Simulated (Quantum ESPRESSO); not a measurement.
# Monolayer SrPb2N2: surface electronic structure

Aim: the bands that angle-resolved photoemission would see on monolayer SrPb2N2, and the vacuum level.

Method: DFT, PBEsol, plane waves, ultrasoft GBRV pseudopotentials, scalar-relativistic, in the first sound run; inputs show where later runs differ, in Quantum ESPRESSO 7.5.

This is a report of a sequence of runs, with most program output left out.

### Step 1. The structure

Symmetry: P-3m1, No. 164, trigonal system. Conventional cell: a = 3.582 Å, b = 3.582 Å, c = 9.485 Å, α = 90.00°, β = 90.00°, γ = 120.00°. Nearest to Pb lie 3 N at 2.43 Å. Nearest to Sr lie 6 N at 2.64 Å. Nearest to N lie 3 Pb at 2.43 Å and 3 Sr at 2.64 Å. Farther neighbours and most contacts between anions are not listed.

### Step 2. The crystal that the slab is cut from

The crystal itself, as given and without relaxation, is the reference for what the surface changes.

scf.in reads:

```
&control
  calculation = 'scf'
  prefix = 'pes'
  outdir = './tmp'
  pseudo_dir = './pp'
  tprnfor = .true.
  tstress = .true.
/
&system
  ibrav = 0
  nat = 5
  ntyp = 3
  ecutwfc = 40.0
  ecutrho = 200.0
  occupations = 'smearing'
  nbnd = 28
  smearing = 'fd'
  degauss = 0.00147
/
&electrons
  conv_thr = 3e-08
  mixing_beta = 0.5
  electron_maxstep = 120
/
ATOMIC_SPECIES
Pb 207.2000 pb_pbesol_v1.uspp.F.UPF
Sr 87.6200 sr_pbesol_v1.uspp.F.UPF
N 14.0070 n_pbesol_v1.2.uspp.F.UPF
CELL_PARAMETERS angstrom
 3.582427952 0.000000000 0.000000000
 -1.791213976 3.102473613 0.000000000
 0.000000000 0.000000000 9.484962502
ATOMIC_POSITIONS crystal
Pb 0.333333333 0.666666667 0.806135130
Pb 0.666666667 0.333333333 0.193864870
Sr 0.000000000 0.000000000 0.500000000
N 0.333333333 0.666666667 0.327671270
N 0.666666667 0.333333333 0.672328730
K_POINTS automatic
6 6 4 0 0 0
```

Launch:

```
> OMP_NUM_THREADS=1 mpirun -n 4 pw.x -nk 4 -in scf.in > scf.out
```

Run time: 19 s. Hardware: 4 MPI ranks of Arm Neoverse V1, shared host.

A gap read on the k-mesh alone can miss the band edges.

This step gave:

| Quantity | Value |
| --- | --- |
| free energy | -5960.5084 eV |
| Fermi energy | 9.780 eV |
| pressure | -2.13 GPa |
| gap on the k-mesh | 0.3165 eV |

At this level the gap is 0.32 eV on the k-mesh of the self-consistent run, which can miss the band edges.

### Step 3. Relaxing the atoms

System of this step: SrPb2N2. The cell holds 5 atoms: 2 Pb, 2 N and 1 Sr. Cell: a = 3.582 Å, b = 3.582 Å, c = 20.807 Å, α = 90.0°, β = 90.0°, γ = 120.0°. It derives from SrPb2N2. How the cell was made: sheets cut from a layered crystal; 1 sheet. Regions: L1, 1 atom (1 Pb); L2, 1 atom (1 N); L3, 1 atom (1 Sr); rest, 2 atoms (1 N and 1 Pb). Vacuum lies along c.

The cut or typed positions aren't at rest, and spectra shift with geometry, so the relaxation comes first. A dispersion term is on.

relax.in reads:

```
&control
  calculation = 'vc-relax'
  prefix = 'pes'
  outdir = './tmp'
  pseudo_dir = './pp'
  tprnfor = .true.
  nstep = 45
  forc_conv_thr = 0.00117
/
&system
  ibrav = 0
  nat = 5
  ntyp = 3
  ecutwfc = 40.0
  ecutrho = 200.0
  occupations = 'smearing'
  nbnd = 32
  smearing = 'fd'
  degauss = 0.00147
  vdw_corr = 'dft-d3'
  dftd3_version = 4
/
&electrons
  conv_thr = 3e-08
  mixing_beta = 0.3
  electron_maxstep = 120
  mixing_mode = 'local-TF'
/
&ions
/
&cell
  cell_dofree = '2Dxy'
/
ATOMIC_SPECIES
Pb 207.2000 pb_pbesol_v1.uspp.F.UPF
N 14.0070 n_pbesol_v1.2.uspp.F.UPF
Sr 87.6200 sr_pbesol_v1.uspp.F.UPF
CELL_PARAMETERS angstrom
 3.582427952 0.000000000 0.000000000
 -1.791213976 3.102473613 0.000000000
 0.000000000 0.000000000 20.807360457
ATOMIC_POSITIONS crystal
Pb 0.333333333 0.666666667 0.639550628
N 0.666666667 0.333333333 0.578555449
Sr 0.000000000 0.000000000 0.500000000
N 0.333333333 0.666666667 0.421444551
Pb 0.666666667 0.333333333 0.360449372
K_POINTS automatic
6 6 1 0 0 0
```

Launch:

```
> OMP_NUM_THREADS=1 mpirun -n 4 pw.x -nk 4 -in relax.in > relax.out
```

Wall time 2.9 min (4 MPI ranks).

Step by step:

```tsv
step	energy less that of the first step (eV)	largest force (eV/Å)	volume (Å³)
1	0.0000	0.2445	231.26
2	-0.0191	0.1752	229.76
3	-0.0364	0.1410	228.11
4	-0.0555	0.1391	225.65
5	-0.0688	0.0930	221.99
6	-0.0694	0.0527	221.34
7	-0.0696	0.0211	221.28
8	-0.0679	0.0212	221.28
```

```tsv
cell as run	before	after	change
a (Å)	3.582	3.504	-2.2 %
b (Å)	3.582	3.504	-2.2 %
```

The atoms that moved most (Å, along periodic axes as changes of fractional coordinates times the final cell, across vacuum about the mean position):

```tsv
atom	dx	dy	dz	length
N2	0.000	0.000	-0.029	0.029
N4	0.000	0.000	0.029	0.029
Pb1	0.000	0.000	-0.022	0.022
Pb5	0.000	0.000	0.022	0.022
```

Final coordinates:

```cif
data_structure
_symmetry_space_group_name_H-M 'P 1'
_symmetry_Int_Tables_number 1
_cell_length_a 3.5042
_cell_length_b 3.5042
_cell_length_c 20.8074
_cell_angle_alpha 90.000
_cell_angle_beta 90.000
_cell_angle_gamma 120.000
_cell_volume 221.28
loop_
_atom_site_label
_atom_site_type_symbol
_atom_site_fract_x
_atom_site_fract_y
_atom_site_fract_z
_atom_site_occupancy
Pb1 Pb 0.33333 0.66667 0.63848 1
N2 N 0.66667 0.33333 0.57717 1
Sr3 Sr 0.00000 0.00000 0.50000 1
N4 N 0.33333 0.66667 0.42283 1
Pb5 Pb 0.66667 0.33333 0.36152 1
```

This step gave:

```
free energy       : -5961.5272 eV
Fermi energy      : 3.019 eV
pressure          : 0.011 GPa
gap on the k-mesh : 1.667 eV
```

The relaxation ends with a largest force of 0.021 eV/Å.

### Step 4. Self-consistent run

The self-consistent run comes first.

scf.in reads:

```
&control
  calculation = 'scf'
  prefix = 'pes'
  outdir = './tmp'
  pseudo_dir = './pp'
  tprnfor = .true.
/
&system
  ibrav = 0
  nat = 5
  ntyp = 3
  ecutwfc = 40.0
  ecutrho = 200.0
  occupations = 'smearing'
  nbnd = 32
  smearing = 'fd'
  degauss = 0.00147
/
&electrons
  conv_thr = 3e-08
  mixing_beta = 0.3
  electron_maxstep = 120
  mixing_mode = 'local-TF'
/
ATOMIC_SPECIES
Pb 207.2000 pb_pbesol_v1.uspp.F.UPF
N 14.0070 n_pbesol_v1.2.uspp.F.UPF
Sr 87.6200 sr_pbesol_v1.uspp.F.UPF
CELL_PARAMETERS angstrom
 3.504228780 0.000000000 0.000000000
 -1.752114390 3.034751150 0.000000000
 0.000000000 0.000000000 20.807360460
ATOMIC_POSITIONS crystal
Pb 0.333333330 0.666666670 0.638475230
N 0.666666670 0.333333330 0.577171420
Sr 0.000000000 0.000000000 0.500000000
N 0.333333330 0.666666670 0.422828580
Pb 0.666666670 0.333333330 0.361524770
K_POINTS automatic
12 12 1 0 0 0
```

Launch:

```
> OMP_NUM_THREADS=1 mpirun -n 4 pw.x -nk 4 -in scf.in > scf.out
```

It took 47 s on 4 MPI ranks.

Numbers from this step:

```
free energy       : -5960.4073 eV
Fermi energy      : 3.015 eV
gap on the k-mesh : 1.621 eV
```

### Step 5. Planar potential and vacuum level

pp.x writes the bare plus Hartree potential and average.x takes its planar mean, whose flat part in the vacuum is the vacuum level.

pp.in reads:

```
&inputpp
  prefix = 'pes'
  outdir = './tmp'
  filplot = 'v.dat'
  plot_num = 11
/
```

average.in reads:

```
1
v.dat
1.0
400
3
3.779
```

Launch:

```
> OMP_NUM_THREADS=1 pp.x -in pp.in > pp.out
> OMP_NUM_THREADS=1 average.x < average.in > average.out
```

Wall time 2.2 s (1 MPI rank).

Numbers from this step:

```
ionisation potential, upper face                                    : 4.766 eV
upper vacuum level less the lowest empty level (Kohn–Sham affinity) : 3.145 eV
ionisation potential, lower face                                    : 4.766 eV
```

From the valence-band maximum. Table of planar mean, electrostatic potential by z:

```tsv
z (Å)	planar mean, electrostatic potential (eV)
0	4.77
1	4.77
2	4.77
3	4.77
4	4.76
5	4.69
6	3.72
7	-8.59
8	-9.88
9	-4.18
10	-12.2
11	-6.32
12	-6.00
13	-13.0
14	-4.41
15	4.13
16	4.72
17	4.76
18	4.77
19	4.77
20	4.77
```

### Step 6. Projected DOS and spectra

projwfc.x splits the states by atom and shell, which the spectra need, since each shell has its own cross section.

projwfc.in reads:

```
&projwfc
  prefix = 'pes'
  outdir = './tmp'
  filpdos = 'pes'
  ngauss = 0
  degauss = 0.00882
  DeltaE = 0.05
  Emin = -26.99
  Emax = 15.01
/
```

Launch:

```
> OMP_NUM_THREADS=1 mpirun -n 4 projwfc.x -in projwfc.in > projwfc.out
```

The job ended after 1.4 s (4 MPI ranks; 5.3 s of CPU time).

Numbers from this step:

```yaml
zero_of_energy: valence-band maximum
gap_from_the_dos_mesh: 1.621 eV
share_of_occupied_states_in_no_projected_shell: 0.0019 of the occupied states in the window
```

The DOS has structure finer than the step of the table below, so its rows give means over 1 eV, whole bins alone (the curve runs from -18.3 to 5.52 eV). Peaks (eV: height): total -15.7: 48.7, -6.9: 12.7, -0.7: 7.04, 4.8: 7.25; N 2p -2.7: 2.34, -2.1: 2.29, -1.7: 3.54, -0.7: 3.77; Pb 6p -2.7: 1.56, -0.7: 1.63, 3.0: 1.83, 4.9: 2.36; Pb 6s -6.9: 7.16; N 2s -16.2: 1.02, -12.0: 1.90, -11.4: 1.69, -6.9: 1.61.

Table of DOS by E, zero at the valence-band maximum; means over each step; 7 of 10 lines; values in states/eV/cell:

```tsv
E (eV)	total	N 2p	Pb 6p	Pb 6s	N 2s	Sr 4d	Sr 5p
-17	0.168	3.4e-4	0.00312	4.4e-4	0.0204	0.00219	0.00613
-16	20.3	0.120	0.0899	0.0237	0.367	0.117	0.0770
-15	5.50	0.0550	0.0311	0.00798	0.0370	0.0503	0.0656
-14	0.0758	0.00107	0.00326	0.0112	0.0334	0.00155	0.00241
-13	0.559	0.0115	0.0346	0.0635	0.231	0.0166	0.125
-12	2.71	0.0316	0.202	0.141	1.39	0.251	0.472
-11	0.658	0.00594	0.0559	0.0122	0.403	0.0236	0.103
-10	0	0	0	0	0	0	0
-9	0	0	0	0	0	0	0
-8	0	8.9e-6	0	2.5e-5	0	6.4e-6	0
-7	3.99	0.639	0.198	2.24	0.495	0.231	0.150
-6	0.00627	7.9e-4	4.3e-4	0.00321	0.00129	3.1e-4	1.7e-4
-5	0	0	0	0	0	0	0
-4	0.00188	9.5e-4	6.5e-4	0	0	1.9e-4	0
-3	2.31	1.17	0.799	0.0673	0.0294	0.134	0.0501
-2	3.33	2.10	0.790	0.0573	0.0296	0.177	0.0769
-1	4.67	2.86	0.915	0.371	0.0140	0.354	0.0623
0	1.68	1.07	0.354	0.130	0.00292	0.0572	0.0464
1	0.00177	1.5e-5	0.00119	4.1e-5	3.9e-4	4.0e-6	0
2	1.26	0.332	0.587	0.0373	0.129	0.0640	0.0426
3	2.81	0.726	1.32	0.195	0.154	0.219	0.0404
4	2.39	0.383	0.758	0.0589	0.106	0.739	0.0379
5	4.50	0.605	1.60	0.110	0.136	0.939	0.0582
```

Simulated valence spectra by photon energy, shown to 13 eV, since a deeper line would dwarf them at some energies; the 100 % can be that line's tail at the edge; this run's widths, added to any smearing of the DOS itself: Gaussian 0.35 eV, Lorentzian 0.05 eV plus 0.05 an eV of depth. The intensity by binding energy, zero at the valence-band maximum; values in % of the maximum within 13 eV:

```tsv
binding energy (eV)	21.2 eV	100 eV	1486.7 eV	2150 eV	5414.7 eV
-1.0	0.919	1.76	2.23	2.31	1.57
-0.5	2.05	3.01	2.71	2.82	2.02
0.0	27.6	30.3	9.91	10.5	9.62
0.5	90.8	92.6	37.5	40.1	40.3
1.0	86.3	89.7	32.4	33.6	31.6
1.5	87.7	95.5	27.9	28.4	24.5
2.0	61.3	65.8	22.9	23.7	20.8
2.5	57.5	58.9	26.0	27.6	25.3
3.0	40.8	40.9	21.5	22.8	21.1
3.5	6.70	8.15	6.77	7.07	5.56
4.0	1.90	3.72	5.11	5.30	3.75
4.5	1.20	3.29	5.43	5.62	3.95
5.0	1.08	3.52	6.28	6.50	4.69
5.5	1.36	4.43	8.01	8.31	6.33
6.0	2.78	7.54	13.1	13.6	11.5
6.5	13.3	28.9	45.9	47.7	45.9
7.0	28.8	53.9	87.9	92.4	92.4
7.5	6.66	14.4	25.5	26.8	24.3
8.0	1.79	7.15	13.8	14.3	10.7
8.5	0.856	6.34	12.7	13.1	8.88
9.0	0.520	6.79	13.7	14.0	9.04
9.5	0.357	8.01	15.9	16.2	10.1
10.0	0.264	10.3	19.5	19.7	12.1
10.5	-	15.4	26.3	26.2	15.7
11.0	-	32.4	45.1	43.5	25.4
11.5	-	66.7	82.3	77.4	44.3
12.0	-	78.0	99.8	94.3	54.7
12.5	-	59.3	89.1	86.5	51.5
```

Maxima picked by a test of local sharpness, so broad peaks and shoulders can be missing; peaks within 0.45 eV of a curve's cut are left out. Valence peaks, by row:

```tsv
photon energy (eV)	binding energy (eV)	height (% of the maximum within 13 eV)	main shell	its share (%)
21.2	6.904	30.92	N 2p	58.02
21.2	2.654	60.86	N 2p	74.17
21.2	1.554	88.17	N 2p	84.12
21.2	0.7045	100	N 2p	77.81
100	15.75	893.1	Pb 5d	97.59
100	11.95	78.46	N 2s	66.88
100	6.854	59.42	N 2s	46.14
100	2.654	61.44	N 2p	87.57
100	1.504	95.99	N 2p	92.33
100	0.7045	100	N 2p	92.73
1487	15.7	2120	Pb 5d	91.88
1487	12	100	Pb 5d	53.61
1487	6.904	95.37	Pb 6s	64.7
1487	2.704	28.41	Pb 6p	52.93
1487	1.604	28.34	Pb 6p	40.06
1487	0.7045	43.65	Pb 6p	37.07
2150	15.7	2222	Pb 5d	93.07
2150	12.05	94.53	Pb 5d	60.55
2150	6.904	100	Pb 6s	70.88
2150	2.704	30.24	Pb 6p	59.66
2150	1.604	28.95	Pb 6p	47.05
2150	0.7045	46.34	Pb 6p	41.9
5415	15.7	1369	Pb 5d	94.38
5415	12.1	55	Pb 5d	65.22
5415	6.904	100	Pb 6s	84.11
5415	2.704	28.08	Pb 6p	71.45
5415	1.604	25.06	Pb 6p	60.45
5415	0.7045	46.43	Pb 6p	46.51
```

Shapes are the site's partial DOS without matrix elements, which overweights lines from ligand s bands. Intensity against emission energy less the core level's binding energy, zero at the valence-band maximum; read off at these points; values in % of the unpolarised maximum:

```tsv
emission energy less the core level's binding energy (eV)	N K	N K, E along x	N K, E along y	N K, E along z
-18.00	0.218	0.215	0.215	0.224
-17.50	0.331	0.324	0.324	0.346
-17.00	0.598	0.578	0.578	0.638
-16.50	1.33	1.27	1.27	1.44
-16.00	2.70	2.66	2.66	2.79
-15.50	3.01	3.09	3.09	2.84
-15.00	2.02	2.22	2.22	1.63
-14.50	1.02	1.12	1.12	0.823
-14.00	0.590	0.574	0.574	0.622
-13.50	0.537	0.423	0.423	0.767
-13.00	0.666	0.413	0.413	1.17
-12.50	0.924	0.466	0.466	1.84
-12.00	0.989	0.537	0.537	1.89
-11.50	0.791	0.465	0.465	1.44
-11.00	0.499	0.348	0.348	0.800
-10.50	0.372	0.329	0.329	0.458
-10.00	0.377	0.373	0.373	0.385
-9.50	0.446	0.467	0.467	0.405
-9.00	0.595	0.645	0.645	0.493
-8.50	0.920	1.03	1.03	0.704
-8.00	1.86	2.14	2.14	1.29
-7.50	6.55	7.77	7.77	4.10
-7.00	19.6	22.6	22.6	13.6
-6.88	20.5	23.2	23.2	14.9
-6.50	11.4	12.5	12.5	9.25
-6.00	2.97	3.22	3.22	2.48
-5.50	1.56	1.65	1.65	1.37
-5.00	1.37	1.41	1.41	1.30
-4.50	1.67	1.66	1.66	1.68
-4.00	2.81	2.74	2.74	2.95
-3.50	9.58	9.13	9.13	10.5
-3.00	39.4	34.8	34.8	48.6
-2.50	58.6	52.0	52.0	71.7
-2.00	70.5	71.7	71.7	67.9
-1.50	95.9	120	120	47.5
-1.38	96.5	123	123	42.7
-1.00	96.5	113	113	63.2
-0.78	99.8	99.9	99.9	99.7
-0.50	92.8	72.5	72.5	133
-0.38	83.5	57.5	57.5	135
0.00	36.7	16.8	16.8	76.2
0.50	4.95	3.09	3.09	8.67
1.00	1.78	1.53	1.53	2.27
```

Window up to 5.5 eV. Shell moments, by row:

```tsv
element	shell	occupied states an atom	centre of occupied part (eV)	rms width of occupied part (eV)	centre up to the window's top (eV)	rms width up to the window's top (eV)
Pb	5d	9.984	-15.65	0.9706	-15.63	1.159
Pb	6s	1.564	-6.217	3.093	-5.073	4.313
Pb	6p	1.739	-3.345	3.966	0.6742	4.52
N	2s	1.527	-11.48	3.008	-9.258	6.022
N	2p	4.036	-2.253	2.726	-1.036	3.445
Sr	5s	0.3023	-8.161	6.018	-5.013	7.441
Sr	4p	5.258	-15.39	0.4856	-15.39	0.4856
Sr	5p	1.236	-9.887	4.649	-8.124	6.316
Sr	4d	1.416	-6.26	5.462	-0.07008	6.303
```

Recipe: projected DOS times atomic cross section and asymmetry factor (linear light, 30° from the polarisation), occupied states only, a Lorentzian width of 0.05 eV growing by 0.05 eV per eV of binding energy, and a resolution of 0.35 eV. Each atom is damped by exp[−depth/(λ cos θ)], θ = 0° from the normal, λ from the universal curve. Curves are cut 10 eV under the photon energy, above any shell that the free atom's threshold puts out of reach, or at the lower edge of the window: 10.5 eV at 21.2 eV, 18.3 eV at 100 eV, 18.3 eV at 1486.7 eV, 18.3 eV at 2150 eV and 18.3 eV at 5414.7 eV. Matrix elements of the solid and inelastic losses aren't modelled, nor non-dipole terms, which matter above 3 keV.

Share of each shell in the spectrum's area (%), by photon energy:

```tsv
shell	21.2 eV	100 eV	1486.7 eV	2150 eV	5414.7 eV
Pb 5d	0.0	76.3	82.1	84.2	84.0
Pb 6s	2.8	0.4	2.0	2.3	4.3
Pb 6p	12.9	0.4	1.2	1.4	2.5
N 2s	0.0	8.0	2.5	1.8	1.1
N 2p	77.7	13.3	0.2	0.1	0.0
Sr 4p	0.0	1.4	11.5	10.0	7.9
Sr 4d	6.5	0.1	0.4	0.2	0.1
```

(Continued in part 2 of 2.)

[Logs are printed without paths, hosts, clocks, repeated set-up lines and the standing remarks that a program may print on its own settings, such as how far it seeks lower states.]

[Hosts, paths, dates, database ids (printed as entryN), source tags and the programs' standing remarks are cut or masked in the printed files.]

[Maps of the electrostatic potential energy from the unnamed code leave out the sawtooth potential of an applied field or a dipole correction, so their vacuum need not be flat; work functions include it.]
